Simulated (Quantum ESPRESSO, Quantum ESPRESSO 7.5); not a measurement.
**Mg(0001) under a row of overlayers**

Aim: how a monolayer of each of several elements shifts the work function of Mg(0001).

Program: Quantum ESPRESSO 7.5. Level of theory: plane-wave DFT, LDA, GBRV ultrasoft pseudopotentials (geometry by pw.x at PBE, GBRV ultrasoft). Results are calculated unless marked as measured.

**Measured values to reproduce.**

“Anisotropic work function of elemental crystals” (2019, arxiv:1902.07811) quotes from earlier work for Mg (polycrystalline sample, no single face): work function, loosely compared (polycrystalline sample, no single face) 3.66 eV.

### Step 1. The structure

The cell holds 4 atoms: 4 Mg. Cell: a = 3.210 Å, b = 3.210 Å, c = 23.820 Å, α = 90.0°, β = 90.0°, γ = 60.0°. It derives from Mg. Vacuum lies along c.

This is the clean slab. Each overlayer is one atom a surface cell, set on the top site and held there by symmetry.

### Step 2. Relaxing the ions, clean face, with nosym = False

A first try, with the settings that serve most slabs.

The input, clean.relax.try.in:

```
&control
  prefix = 'clean.relax'
  outdir = './out'
  pseudo_dir = './pseudo'
  nstep = 40
  forc_conv_thr = 0.001
  calculation = 'relax'
/
&system
  ibrav = 0
  nat = 4
  ntyp = 1
  ecutwfc = 40
  ecutrho = 200
  occupations = 'smearing'
  smearing = 'mv'
  degauss = 0.02
/
&electrons
  conv_thr = 1e-07
  mixing_beta = 0.4
  electron_maxstep = 120
  mixing_mode = 'local-TF'
/
&ions
/
ATOMIC_SPECIES
  Mg  24.3050  mg_pbe_v1.4.uspp.F.UPF
CELL_PARAMETERS angstrom
  3.21000000000000 0.00000000000000 0.00000000000000
  1.60500000000000 2.77994154614805 0.00000000000000
  0.00000000000000 0.00000000000000 23.81956000000000
ATOMIC_POSITIONS crystal
  Mg  0.666666666700 0.666666666700 0.335858428955 0 0 0
  Mg  0.000000000000 0.000000000000 0.445286142985 0 0 0
  Mg  0.666666666700 0.666666666700 0.554713857015
  Mg  0.000000000000 0.000000000000 0.664141571045
K_POINTS automatic
  12 12 1 0 0 0
```

On the command line:

```
$ OMP_NUM_THREADS=1 mpirun -n 4 pw.x -nk 4 -in clean.relax.try.in > clean.relax.try.out
```

What it wrote:

```text
Program PWSCF v.7.5 starts
[citation notice left out]

     Parallel version (MPI & OpenMP), running on       4 processor cores
     Number of MPI processes:                 4
     Threads/MPI process:                     1

     MPI processes distributed on     1 nodes
[...]
Current dimensions of program PWSCF are:
     Max number of different atomic species (ntypx) = 10
     Max number of k-points (npk) =  40000
     Max angular momentum in pseudopotentials (lmaxx) =  4
     Message from routine setup:
     using ibrav=0 with symmetry is DISCOURAGED, use correct ibrav instead

     K-points division:     npool     =       4
     Subspace diagonalization in iterative solution of the eigenvalue problem:
     a serial algorithm will be used

     G-vector sticks info
     --------------------
     sticks:   dense  smooth     PW     G-vecs:    dense   smooth      PW
     Sum         511     409    121                68669    49021    8633

     Using Slab Decomposition

     bravais-lattice index     =            0
     lattice parameter (alat)  =       6.0660  a.u.
     unit-cell volume          =    1434.4025 (a.u.)^3
     number of atoms/cell      =            4
     number of atomic types    =            1
     number of electrons       =        40.00
     number of Kohn-Sham states=           24
     kinetic-energy cutoff     =      40.0000  Ry
     charge density cutoff     =     200.0000  Ry
     scf convergence threshold =      1.0E-07
     mixing beta               =       0.4000
     number of iterations used =            8  local-TF  mixing
     energy convergence thresh.=      1.0E-04
     force convergence thresh. =      1.0E-03
     Exchange-correlation=  SLA  PW   PBX  PBC
                           (   1   4   3   4   0   0   0)
     nstep                     =           40

[...]
PseudoPot. # 1 for Mg read from file:
     ./pseudo/mg_pbe_v1.4.uspp.F.UPF
     Pseudo is Ultrasoft, Zval = 10.0
     Generated by new atomic code, or converted to UPF format
     Using radial grid of  821 points,  7 beta functions with:
                l(1) =   0
                l(2) =   0
                l(3) =   0
                l(4) =   1
                l(5) =   1
                l(6) =   2
                l(7) =   2
     Q(r) pseudized with  8 coefficients,  rinner =    1.200   1.200   1.200
                                                       1.200   1.200

     atomic species   valence    mass     pseudopotential
     Mg               10.00    24.30500     Mg( 1.00)

     12 Sym. Ops., with inversion, found ( 6 have fractional translation)

   Cartesian axes

     site n.     atom                  positions (alat units)
         1        Mg     tau(   1) = (   1.0000000   0.5773503   2.4922118  )
[...]
negative rho (up, down):  1.985E-03 0.000E+00

     total cpu time spent up to now is        3.5 secs

     total energy              =    -501.41175403 Ry
     estimated scf accuracy    <       0.60690572 Ry

     iteration #  2     ecut=    40.00 Ry     beta= 0.40
[...]
negative rho (up, down):  8.067E-03 0.000E+00

[...]
total energy              =    -501.21506881 Ry
     estimated scf accuracy    <       0.30928103 Ry

[...]
iteration # 11     ecut=    40.00 Ry     beta= 0.40
[...]
negative rho (up, down):  4.707E-05 0.000E+00

[...]
total energy              =    -501.24874692 Ry
     estimated scf accuracy    <       0.00000178 Ry

     iteration # 12     ecut=    40.00 Ry     beta= 0.40
[...]
negative rho (up, down):  4.023E-05 0.000E+00

[...]
End of self-consistent calculation

          k = 0.0000 0.0000 0.0000 (  6031 PWs)   bands (ev):

   -75.9627 -75.9627 -75.6981 -75.6968 -42.7522 -42.7522 -42.7086 -42.7086
   -42.7086 -42.7086 -42.4815 -42.4662 -42.4538 -42.4538 -42.4515 -42.4515
    -6.3081  -5.5354  -4.2413  -2.4825  -0.7265   1.4691   3.0542   4.1428

[...]
the Fermi energy is     0.2526 ev

!    total energy              =    -501.24874628 Ry
     estimated scf accuracy    <       0.00000002 Ry
     smearing contrib. (-TS)   =      -0.00105107 Ry
     internal energy E=F+TS    =    -501.24769521 Ry

     The total energy is F=E-TS. E is the sum of the following terms:
     one-electron contribution =   -1975.80421573 Ry
     hartree contribution      =     971.17182545 Ry
     xc contribution           =     -67.40004624 Ry
     ewald contribution        =     570.78474131 Ry

     convergence has been achieved in  12 iterations

     Forces acting on atoms (cartesian axes, Ry/au):

     atom    1 type  1   force =     0.00000000   -0.00000000   -0.00153864
     atom    2 type  1   force =     0.00000000    0.00000000    0.00152312
     atom    3 type  1   force =     0.00000000    0.00000000   -0.00152312
     atom    4 type  1   force =    -0.00000000    0.00000000    0.00153864

     Total force =     0.002165     Total SCF correction =     0.000421
     SCF correction compared to forces is large: reduce conv_thr to get better values

     BFGS Geometry Optimization
     Energy error            =      4.7E-06 Ry
     Gradient error          =      1.5E-03 Ry/Bohr

     number of scf cycles    =   1
     number of bfgs steps    =   0

     energy             new  =    -501.2487462764 Ry

     new trust radius        =       0.0015386413 bohr
     new conv_thr            =       0.0000001000 Ry

ATOMIC_POSITIONS (crystal)
Mg               0.6666666667        0.6666666667        0.3358584290    0   0   0
Mg               0.0000000000        0.0000000000        0.4452861430    0   0   0
Mg               0.6666666667        0.6666666667        0.5546800193
Mg              -0.0000000000        0.0000000000        0.6641757536

 %%%%%%%%%%%%%%%%%%%%%%%%%%%%%%%%%%%%%%%%%%%%%%%%%%%%%%%%%%%%%%%%%%%%%%%%%%%%%%
     Error in routine checkallsym (1):
     some of the original symmetry operations not satisfied
 %%%%%%%%%%%%%%%%%%%%%%%%%%%%%%%%%%%%%%%%%%%%%%%%%%%%%%%%%%%%%%%%%%%%%%%%%%%%%%

     stopping ...
[the rest left out]
```

It took 28 s on 4 MPI ranks of Arm Neoverse V1, shared host; peak memory 0.56 GiB.

This try failed: “checkallsym (1): some of the original symmetry operations not satisfied”.

The message: “checkallsym (1): some of the original symmetry operations not satisfied”. The slab starts symmetric, and holding atoms on one side alone breaks that symmetry at the first step; without symmetry the check falls away, at the price of more k points.

[end of part 1 of 12]

[Logs are printed without paths, hosts, clocks, repeated set-up lines and the standing remarks that a program may print on its own settings, such as how far it seeks lower states.]

[Hosts, paths, dates, database ids (printed as entryN), source tags and the programs' standing remarks are cut or masked in the printed files.]

[Maps of the electrostatic potential energy from the unnamed code leave out the sawtooth potential of an applied field or a dipole correction, so their vacuum need not be flat; planar profiles and work functions include it.]
